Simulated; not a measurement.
**HfO2 (P2_1/c):V_O (site 2), thermodynamic levels from a 96-atom cell**

Wanted: the transition levels of a vacancy in HfO2 (P2_1/c), from a cell of 96 host atoms with 1 O taken out.

Program: an electronic-structure code. Level of theory: place-levels on r2SCAN runs: charge-transition levels and formation energies with image-charge correction and potential alignment at the atomic sites; PAW set soft_1. Results are calculated unless marked as measured.

Most raw output is cut from this account.

## Step 1: Starting point

The cell holds 95 atoms: 32 Hf and 63 O. Its edges and angles: a = 10.229 Å, b = 10.363 Å, c = 10.593 Å, α = 90.0°, β = 99.5°, γ = 90.0°. It derives from HfO2 (space group P2_1/c). Nearest the centre at fractional (0.724, 0.371, 0.489): Hf49 at 2.14 Å, Hf50 at 2.16 Å, Hf87 at 2.24 Å, Hf62 at 2.25 Å, O69 at 2.53 Å, O66 at 2.57 Å, O55 at 2.65 Å, O67 at 2.65 Å.

Known beforehand: the electronic dielectric constant, principal values (4.68, 5.06, 5.10), and the static one, principal values (15.30, 19.46, 21.76), computed on the host (DFPT, PBEsol, on the r2SCAN cell), and a cell off the functional's own equilibrium shifts the ionic part.

The cell's shortest repeat is 10.2 Å.

## Step 2: Charge states

A transition level is the Fermi level at which two charge states cost the same, so each charge needs its own total energy, at its own relaxed structure.

Each atom starts 0.05 Å or so off its site in a random direction. Forces are taken at one point at (¼, ¼, ¼). The cell holds 1 electron more than the neutral one, with a uniform background that keeps it neutral on the whole. The electron count is odd, so at least one spin is unpaired; this run locks the moment at 1 μB.

The sampling was tested on the host first: at the k-points planned (1x1x1 shifted 0.25 0.25 0.25) its energy lies 0.000 eV an atom from the dense-mesh value, under the bound of 0.02 eV set for this test; that bounds the host's error, not the defect's.

One of the inputs; charge, spin and start change from state to state.

Contents of qm1_M1.relax/input.yaml:

```yaml
crystal:
  lattice:
    - [10.22945049, 0.0, 0.00878192]
    - [0.0, 10.36262867, 0.0]
    - [-1.7504376, 0.0, 10.44767514]
  atoms:
    - { symbol: Hf, position: [0.13808867, 0.22908642, 0.35413071] }
    - { symbol: Hf, position: [0.36191133, 0.47908642, 0.39586929] }
[... 8 atom lines left out ...]
    - { symbol: O, position: [0.46502867, 0.33326232, 0.32786839] }
[... 10 atom lines left out ...]
    - { symbol: O, position: [0.46502867, 0.41673768, 0.57786839] }
[... 26 atom lines left out ...]
    - { symbol: Hf, position: [0.63808867, 0.22908642, 0.35413071] }
    - { symbol: Hf, position: [0.86191133, 0.47908642, 0.39586929] }
[... 2 atom lines left out ...]
    - { symbol: O, position: [0.77600151, 0.12118579, 0.26078904] }
[... 1 atom line left out ...]
    - { symbol: O, position: [0.72399849, 0.37881421, 0.23921096] }
[... 2 atom lines left out ...]
    - { symbol: O, position: [0.96502867, 0.33326232, 0.32786839] }
    - { symbol: O, position: [0.53497133, 0.08326232, 0.42213161] }
[... 2 atom lines left out ...]
    - { symbol: Hf, position: [0.86191133, 0.27091358, 0.64586929] }
[... 2 atom lines left out ...]
    - { symbol: O, position: [0.77600151, 0.12118579, 0.76078904] }
    - { symbol: O, position: [0.77600151, 0.12881421, 0.51078904] }
    - { symbol: O, position: [0.72399849, 0.37881421, 0.73921096] }
    - { symbol: O, position: [0.53497133, 0.16673768, 0.67213161] }
    - { symbol: O, position: [0.96502867, 0.41673768, 0.57786839] }
[... 7 atom lines left out ...]
    - { symbol: O, position: [0.77600151, 0.62118579, 0.26078904] }
[... 5 atom lines left out ...]
    - { symbol: O, position: [0.53497133, 0.58326232, 0.42213161] }
[... 3 atom lines left out ...]
    - { symbol: Hf, position: [0.63808867, 0.52091358, 0.60413071] }
[... 1 atom line left out ...]
    - { symbol: O, position: [0.77600151, 0.62118579, 0.76078904] }
    - { symbol: O, position: [0.77600151, 0.62881421, 0.51078904] }
[... 4 atom lines left out ...]
    - { symbol: O, position: [0.53497133, 0.58326232, 0.92213161] }
  host:
    repeats: [2, 2, 2]
    atoms:
      - { symbol: Hf, position: [0.27617734, 0.45817284, 0.70826142] }
      - { symbol: Hf, position: [0.72382266, 0.95817284, 0.79173858] }
      # ... 10 more atoms of the perfect host
total_charge: -1
basis:
  ecutwfc: 500
  xc_grid: 2
hamiltonian:
  xc: r2scan
  pseudopotentials: { kind: paw, paw: { folder: soft_1 } }
kpoints:
  mp_grid: { grid: [1, 1, 1], shift: [0.25, 0.25, 0.25] }
magnetization:
  spin_polarized: true
  initial_magnetization: 1
  spin_locking: { lock_magnetization: hard }
scf:
  occupations: { method: fixed }
  max_iter: 100
output:
  forces: true
  charged_corrections:
    epsilon: [[5.04, 0.0, 0.14], [0.0, 5.06, 0.0], [0.14, 0.0, 4.74]]
    static_epsilon: [[21.35, 0.0, 1.58], [0.0, 19.46, 0.0], [1.58, 0.0, 15.71]]
    defect_position: [0.723998, 0.371186, 0.489211]
relax:
  f_tol: 0.02
  max_steps: 80
  random_displacement: { amplitude: 0.05, seed: 2391 }
checkpoint:
  write: "../qm1_M1.relax.run"
  compress: false
  write_wavefunctions: true
  write_every: 100000
```

Command:

```sh
> dft run input.yaml --threads 32 --pin off --max-ram 56524MiB --backend cuda --events-out ev --progress --plain --runs-dir out --max-vram 78GiB
```

Defect states can disperse in a cell of this size, so the energy is taken again at a 2×2×2 shifted mesh, on the relaxed structure.

The run of this state that the levels use, under r2SCAN:

Contents of qm1_M1.point/input.yaml:

```yaml
crystal:
  checkpoint: "../qm1_M1.relax.run"
  host: checkpoint
total_charge: -1
basis:
  ecutwfc: 500
  xc_grid: 2
hamiltonian:
  xc: r2scan
  pseudopotentials: { kind: paw, paw: { folder: soft_1 } }
kpoints:
  mp_grid: { grid: [2, 2, 2], shift: [0.5, 0.5, 0.5] }
magnetization:
  spin_polarized: true
  initial_magnetization: 1
  spin_locking: { lock_magnetization: hard }
scf:
  occupations: { method: fermi_dirac, width: 0.01 }
  max_iter: 100
output:
  forces: true
  eigenvalues: true
  charged_corrections:
    epsilon: [[5.04, 0.0, 0.14], [0.0, 5.06, 0.0], [0.14, 0.0, 4.74]]
    static_epsilon: [[21.35, 0.0, 1.58], [0.0, 19.46, 0.0], [1.58, 0.0, 15.71]]
    defect_position: [0.723998, 0.371186, 0.489211]
  eigenstates: { localisation: true }
  populations: true
  efg: {}
checkpoint:
  read: "../qm1_M1.relax.run"
  write: "../qm1_M1.point.run"
  compress: false
  write_wavefunctions: false
  write_every: 100000
```

Relaxations under r2SCAN at one point at (¼, ¼, ¼); times on 1 × NVIDIA GB200 with 32 threads of Arm Neoverse V2, shared host:

```
charge  moment (μB)  occupations    outcome  steps  largest displacement against the far atoms (Å)   time
    −1            1        fixed  converged     10                                            0.11   22 s
     0            0        fixed  converged      6                                            0.06  9.7 s
    +1            1        fixed  converged      5                                            0.15   14 s
    +2            0        fixed  converged      6                                            0.37   11 s
```

Single points under r2SCAN at a 2×2×2 shifted mesh; times on 1 × NVIDIA GB200 with 32 threads of Arm Neoverse V2, shared host:

```
charge  moment (μB)  occupations    outcome   time
    −1            1  fermi-dirac  converged   17 s
     0            0  fermi-dirac  converged  6.3 s
    +1            1  fermi-dirac  converged   16 s
    +2            0  fermi-dirac  converged  6.8 s
```

Distances (Å) from the ideal centre to the nearest atoms after relaxation with r2SCAN:

```
charge  moment (μB)       1.       2.       3.       4.       5.       6.
    −1            1  Hf 2.05  Hf 2.06  Hf 2.20  Hf 2.23   O 2.53   O 2.60
     0            0  Hf 2.13  Hf 2.14  Hf 2.24  Hf 2.25   O 2.51   O 2.52
    +1            1  Hf 2.23  Hf 2.24  Hf 2.32  Hf 2.33   O 2.43   O 2.44
    +2            0   O 2.20   O 2.30  Hf 2.33  Hf 2.36  Hf 2.40  Hf 2.42
```

## Step 3: place-levels, r2SCAN

A charged cell interacts with its images and the background, and its potential has another zero than the host's. place-levels removes the first by a point-charge model, screened by the static dielectric constant since the ions have relaxed around the charge, and the second by comparing potentials at atoms far from the defect.

The host is a run of the defect-free crystal in the same cutoffs, grids and k-points, so that basis and sampling errors cancel in part in the differences. Its band edges come from a run of the primitive cell that searches the zone for them. The host is run in a cell of 24 atoms on a matching mesh. Chemical potentials are energies per atom of O (O2 molecule), run with the same functional and cutoff.

Contents of levels.point.yaml:

```yaml
host:
  run: host.point.run
  levels_from: { run: edges.point.run }
states: [qm1_M1.point.run, q0.point.run, qp1_M1.point.run, qp2.point.run]
geometry_from:
  qm1_M1.point.run: qm1_M1.relax.run
  q0.point.run: q0.relax.run
  qp1_M1.point.run: qp1_M1.relax.run
  qp2.point.run: qp2.relax.run
  host.point.run: host.relax.run
chemical_potentials:
  O:
    energy: -565.989614
    dataset: <sha256 of the dataset>
epsilon:
  - [5.04, 0.0, 0.14]
  - [0.0, 5.06, 0.0]
  - [0.14, 0.0, 4.74]
static_epsilon:
  - [21.35, 0.0, 1.58]
  - [0.0, 19.46, 0.0]
  - [1.58, 0.0, 15.71]
vertical:
  - { from: qm1_M1.point.run, to: qm1_M1.point_neutral.run }
  - { from: qp1_M1.point.run, to: qp1_M1.point_neutral.run }
  - { from: qp2.point.run, to: qp2.point_neutral.run }
```

Command:

```sh
> dft place-levels levels.point.yaml -- --threads 32 --pin off --max-ram 56524MiB --backend cuda --max-vram 78GiB
```

It took 0.5 s on 32 threads of Arm Neoverse V2, shared host.

Under r2SCAN the gap is 4.60 eV, (+2/+1) 2.53, (+1/0) 2.93, (0/−1) 4.46 eV.

Levels between the charges placed, in eV above the valence top:

```
        gap (eV)  (+2/+1)  (+1/0)  (0/−1)
r2SCAN      4.60     2.53    2.93    4.46
```

Corrections by state:

```
charge  moment (μB)  image terms and alignment (eV)  band filling (eV)                                  ε used  over the lowest of its charge, as the program ranks them, band filling apart (eV)
    +2          0.0                           0.209                  -  principal values (15.30, 19.46, 21.76)                                                                              0.000
    +1          1.0                           0.015                  -  principal values (15.30, 19.46, 21.76)                                                                              0.000
     0          0.0                           0.000                  -                                       -                                                                              0.000
    −1          1.0                           0.172                  -  principal values (15.30, 19.46, 21.76)                                                                              0.000
```

The charged structures listed were also run neutral, and place-levels reads from each pair, by the potential or the spins, how wide the charge is by which they differ; that can be the carrier of either run.

```
charge  rms radius (Å)  spread where it is widest against the cell (Å)  wide from (Å)  reading
    +2             3.0                                            1.81           1.79     wide
    +1             1.6                                            0.96           1.75   narrow
    −1             2.1                                            1.32           1.75   narrow
```

The neutral runs of these pairs need not share the spin of the lowest neutral state, and very wide values only mean spread over the cell.

From the program's caveats on the states, each cut to its opening words:

- charge +2: it parts from the run at its places by a charge that spreads by about 1.8 Å along one vector (1.8 Å or more is wide), by its potential at epsilon [[5.04, 0, [...]
- charge +2: its alignment with the host at atomic sites is doubtful: the mean over the far sites moves by +0.0514 eV from their farther parts to their nearer, more than [...]
- charge +1 (1 μB), −1 (1 μB): flagged: stability check not made

The host's formation energy from the elements is -3.796 eV per atom; it sets how far the chemical potentials can move.

Limit set by the element alone; other compounds of these elements are not counted. Chemical potentials from the elements' reference states: Hf 0.00 eV, O -5.69 eV. Formation energies (Hf-rich), with the Fermi level at the valence top and at the conduction bottom (gap 4.60 eV):

```
charge  at valence top (eV)  at conduction bottom (eV)  correction included (eV)
    +2                -4.39                       4.80                      0.21
    +1                -1.86                       2.73                      0.02
     0                 1.07                       1.07                      0.00
    −1                 5.53                       0.93                      0.17
```

(Fermi level (eV), lowest formation energy (eV)): (0.00, -4.39), (0.42, -3.55), (0.83, -2.72), (1.25, -1.88), (1.67, -1.05), (2.09, -0.21), (2.51, 0.63), (2.93, 1.06), (3.34, 1.07), (3.76, 1.07), (4.18, 1.07), (4.60, 0.93)

Limit set by the element alone; other compounds of these elements are not counted. Chemical potentials from the elements' reference states: O 0.00 eV, Hf -11.39 eV. Formation energies (O-rich), with the Fermi level at the valence top and at the conduction bottom (gap 4.60 eV):

```
charge  at valence top (eV)  at conduction bottom (eV)  correction included (eV)
    +2                 1.31                      10.50                      0.21
    +1                 3.83                       8.43                      0.02
     0                 6.76                       6.76                      0.00
    −1                11.22                       6.62                      0.17
```

Fermi level (eV), lowest formation energy (eV) and a bar from the least value:
```
     0.00       1.31 
     0.42       2.14 #####
     0.83       2.98 #########
     1.25       3.81 ##############
     1.67       4.65 ##################
     2.09       5.48 #######################
     2.51       6.32 ############################
     2.93       6.76 ##############################
     3.34       6.76 ##############################
     3.76       6.76 ##############################
     4.18       6.76 ##############################
     4.60       6.62 #############################
```

## Step 4: The same at the relaxations' own k-points

The relaxations' own energies give the levels at their sampling, for comparison.

Contents of levels.relax_mesh.yaml:

```yaml
host:
  run: host.relax.run
  levels_from: { run: edges.relax.run }
states: [qm1_M1.relax.run, q0.relax.run, qp1_M1.relax.run, qp2.relax.run]
chemical_potentials:
  O:
    energy: -565.989614
    dataset: <sha256 of the dataset>
```

Command:

```sh
> dft place-levels levels.relax_mesh.yaml -- --threads 32 --pin off --max-ram 56524MiB --backend cuda --max-vram 78GiB
```

Elapsed: 0.16 s, on 32 threads.

Levels between neighbouring charges, in eV above the valence top:

```
                        gap (eV)  (+2/+1)  (+1/0)  (0/−1)
one point at (¼, ¼, ¼)      4.60     2.53    2.93    4.46
  a 2×2×2 shifted mesh      4.60     2.53    2.93    4.46
```

Going from one point at (¼, ¼, ¼) to a 2×2×2 shifted mesh moves the levels that carry no band-filling term by up to 0.00 eV and formation energies against the elements by up to 0.00 eV.

## Step 5: Levels against the band edges, PBEsol

PBEsol on the same structure is run to see how far the result rests on the functional, though not on the errors that semilocal functionals share; the sampling changes too, to one point at (¼, ¼, ¼), so differences hold both changes.

Contents of qm1_M1.pbesol/input.yaml:

```yaml
crystal:
  checkpoint: "../qm1_M1.relax.run"
  host: checkpoint
total_charge: -1
basis:
  ecutwfc: 420
  xc_grid: 2
hamiltonian:
  xc: pbesol
  pseudopotentials: { kind: paw, paw: { folder: soft_1 }, xc_functional: pbe }
kpoints:
  mp_grid: { grid: [1, 1, 1], shift: [0.25, 0.25, 0.25] }
magnetization:
  spin_polarized: true
  initial_magnetization: 1
  spin_locking: { lock_magnetization: hard }
scf:
  occupations: { method: fermi_dirac, width: 0.01 }
  max_iter: 100
output:
  forces: true
  eigenvalues: true
  charged_corrections:
    epsilon: [[5.04, 0.0, 0.14], [0.0, 5.06, 0.0], [0.14, 0.0, 4.74]]
    static_epsilon: [[21.35, 0.0, 1.58], [0.0, 19.46, 0.0], [1.58, 0.0, 15.71]]
    defect_position: [0.723998, 0.371186, 0.489211]
checkpoint:
  write: "../qm1_M1.pbesol.run"
  compress: false
  write_wavefunctions: false
  write_every: 100000
```

The job ended after 3.8 s (1 × NVIDIA GB200 with 32 threads; peak memory 1.5 GiB).

Contents of levels.pbesol.yaml:

```yaml
host:
  run: host.pbesol.run
states: [qm1_M1.pbesol.run, q0.pbesol.run, qp1_M1.pbesol.run, qp2.pbesol.run]
geometry_from:
  qm1_M1.pbesol.run: qm1_M1.relax.run
  q0.pbesol.run: q0.relax.run
  qp1_M1.pbesol.run: qp1_M1.relax.run
  qp2.pbesol.run: qp2.relax.run
  host.pbesol.run: host.relax.run
chemical_potentials:
  O:
    energy: -558.291301
    dataset: <sha256 of the dataset>
```

Command:

```sh
> dft place-levels levels.pbesol.yaml -- --threads 32 --pin off --max-ram 56524MiB --backend cuda --max-vram 78GiB
```

Wall time 0.26 s (32 threads).

Under PBEsol the gap is 3.98 eV, (+2/+1) 2.28, (+1/0) 2.55, (0/−1) 4.04 (outside the gap) eV.

## Step 6: Cost and result

Levels between neighbouring charges, in eV above each run's own valence top:

```
                                        gap (eV)  (+2/+1)  (+1/0)  (0/−1)  GPU time a state at this stage (restarts are quicker than cold starts)
            r2SCAN, 2×2×2 shifted mesh      4.60     2.53    2.93    4.46                                                                    12 s
PBEsol on r2SCAN structures, (¼, ¼, ¼)      3.98     2.28    2.55    4.04                                                                   3.4 s
```

## Step 7: Outcome

```json
{
  "gap of the host": "4.60 eV (r2SCAN)",
  "level (plus 2/plus 1)": "2.53 eV above the valence top",
  "level (plus 1/0)": "2.93 eV above the valence top",
  "level (0/minus 1)": "4.46 eV above the valence top",
  "lowest of the charges placed, just above the valence top (0.02 eV)": "+2",
  "lowest of the charges placed, just below the conduction bottom (0.02 eV)": "−1",
  "lowest formation energy at mid-gap of the charges run, Hf-rich": "0.21 eV",
  "lowest formation energy at mid-gap of the charges run, O-rich": "5.90 eV"
}
```

In words: Of the charges placed (−1, 0, +1 and +2), the lowest changes at 2.53 eV (+2/+1), 2.93 eV (+1/0) and 4.46 eV (0/−1) above the valence top, in a gap of 4.60 eV. (0/−1) lies nearer to a band edge than the share of the finite-size correction in it (0.17 eV), and that correction holds for a localised charge alone. (0/−1) lies 0.14 eV from a band edge, less than the doubt on such levels. Charges above +2 and below −1 were not placed, so these runs say nothing of levels that involve them. States placed: +2 at 0 μB; +1 at 1 μB; 0 at 0 μB; −1 at 1 μB. Other spin states or structures, where not listed, weren't placed. Going from one point at (¼, ¼, ¼) to a 2×2×2 shifted mesh moves the levels that carry no band-filling term by up to 0.00 eV and formation energies against the elements by up to 0.00 eV. The program doubts the alignment of potentials for at least one state, a sign that the cell is small. What this leaves open: r2SCAN makes the gap too small and tends to spread out bound carriers; where a gas molecule sets a chemical potential or the host's formation energy, its binding is uncorrected; spin–orbit coupling, which can matter with heavy atoms, is left out.

[Logs are printed without paths, hosts, clocks, repeated set-up lines and the standing remarks that a program may print on its own settings, such as how far it seeks lower states.]

[Hosts, paths, dates, database ids (printed as entryN), source tags and the programs' standing remarks are cut or masked in the printed files.]

[Where a table of states has a column of steps, it counts the stored structures, which are thinned; the runs took as many ionic steps or more.]

[A defect's name tells the site on which it was built; relaxed atoms can leave that site.]

[For some hosts the program warned that the k-mesh of the response run may be too coarse for force constants and the static dielectric constant; such warnings are not shown here.]
